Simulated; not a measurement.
# Mo (Im-3m, 1 atom in the cell): heat capacity C_V against temperature, fitted and tested on a withheld row

System: Mo (Im-3m, 1 atom in the cell), 1 Mo in the cell. Cell as run: a = 2.711, b = 2.711, c = 2.711 Å, angles 109.5, 109.5, 109.5°, 1 atoms. From the study “Mo (Im-3m, 1 atom in the cell): phonons and vibrational spectra”.

Method: DFT PBEsol, scalar-relativistic, plane waves, PAW. Settings shared by all rows: cutoff 420 eV, 20×20×20 k-mesh, 4×4×4 q-mesh, Methfessel-Paxton occupations, smearing width 0.2 eV. The program's warnings: eigensolver not converged. A phonon run warned that its eigensolver left some bands unconverged in a pass. These are harmonic frequencies at zero temperature: anharmonic shifts, linewidths and thermal expansion are left out.

Harmonic thermodynamic functions per atom, from the density of states. Interpolated from a 4×4×4 q mesh.

Results; the value marked ? is withheld:

```
temperature (K)  heat capacity C_V (J/mol-atom/K)
              0                              0.00
             50                              3.74
            100                             13.58
            200                             21.14
            300                             23.15
            400                             23.91
            500                             24.27
            600                             24.48
            700                                 ?
            800                             24.68
            900                             24.73
           1000                             24.77
```

Q: What heat capacity C_V should the row at temperature = 700 K hold? Fit a suitable law to the other rows.

**Law.** At high temperature the harmonic heat capacity approaches 3R as C_V = 3R (1 − Θ²/20T² + b/T⁴), a parabola in 1/T², with Θ the second-moment Debye temperature. Only rows above 0.85 × 3R are used. In symbols, C_V = c0 + c1 w + c2 w², w = 10⁴/T², with heat capacity C_V in J/mol-atom/K.

**Fit.** Least squares on 7 rows gives c0 = 24.9406, c1 = -16.9742 and c2 = 7.7138.

| temperature (K) | w | computed | fit | computed − fit |
| --- | --- | --- | --- | --- |
| 300 | 0.11111 | 23.15 | 23.150 | 0.000 |
| 400 | 0.0625 | 23.91 | 23.910 | 0.000 |
| 500 | 0.04 | 24.27 | 24.274 | -0.004 |
| 600 | 0.027778 | 24.48 | 24.475 | 0.005 |
| 800 | 0.015625 | 24.68 | 24.677 | 0.003 |
| 900 | 0.012346 | 24.73 | 24.732 | -0.002 |
| 1000 | 0.01 | 24.77 | 24.772 | -0.002 |

The intercept, 24.94, stands against 3R = 24.94 J/(mol K). From the linear term, Θ = √(−20 × 10⁴ c1 / c0) = 369 K.

**Prediction.** At temperature = 700 K, w = 0.020408, so the law predicts 24.597 J/mol-atom/K. The computed value is 24.60 J/mol-atom/K, within one unit of its last digit of the prediction. The row lies between fitted rows, so this is an interpolation. The miss is of the size of the rounding of the printed values.

Measured cost: 100 s on 4 threads of Arm Neoverse V2, shared host (DFPT phonons, PBEsol, Mo, 1 atom, k-mesh 20×20×20, cutoff 420 eV, q-mesh 4×4×4).

[Logs are printed without paths, hosts, clocks, repeated set-up lines and the standing remarks that a program may print on its own settings, such as how far it seeks lower states.]

[Hosts, paths, dates, database ids (printed as entryN), source tags and the programs' standing remarks are cut or masked in the printed files.]
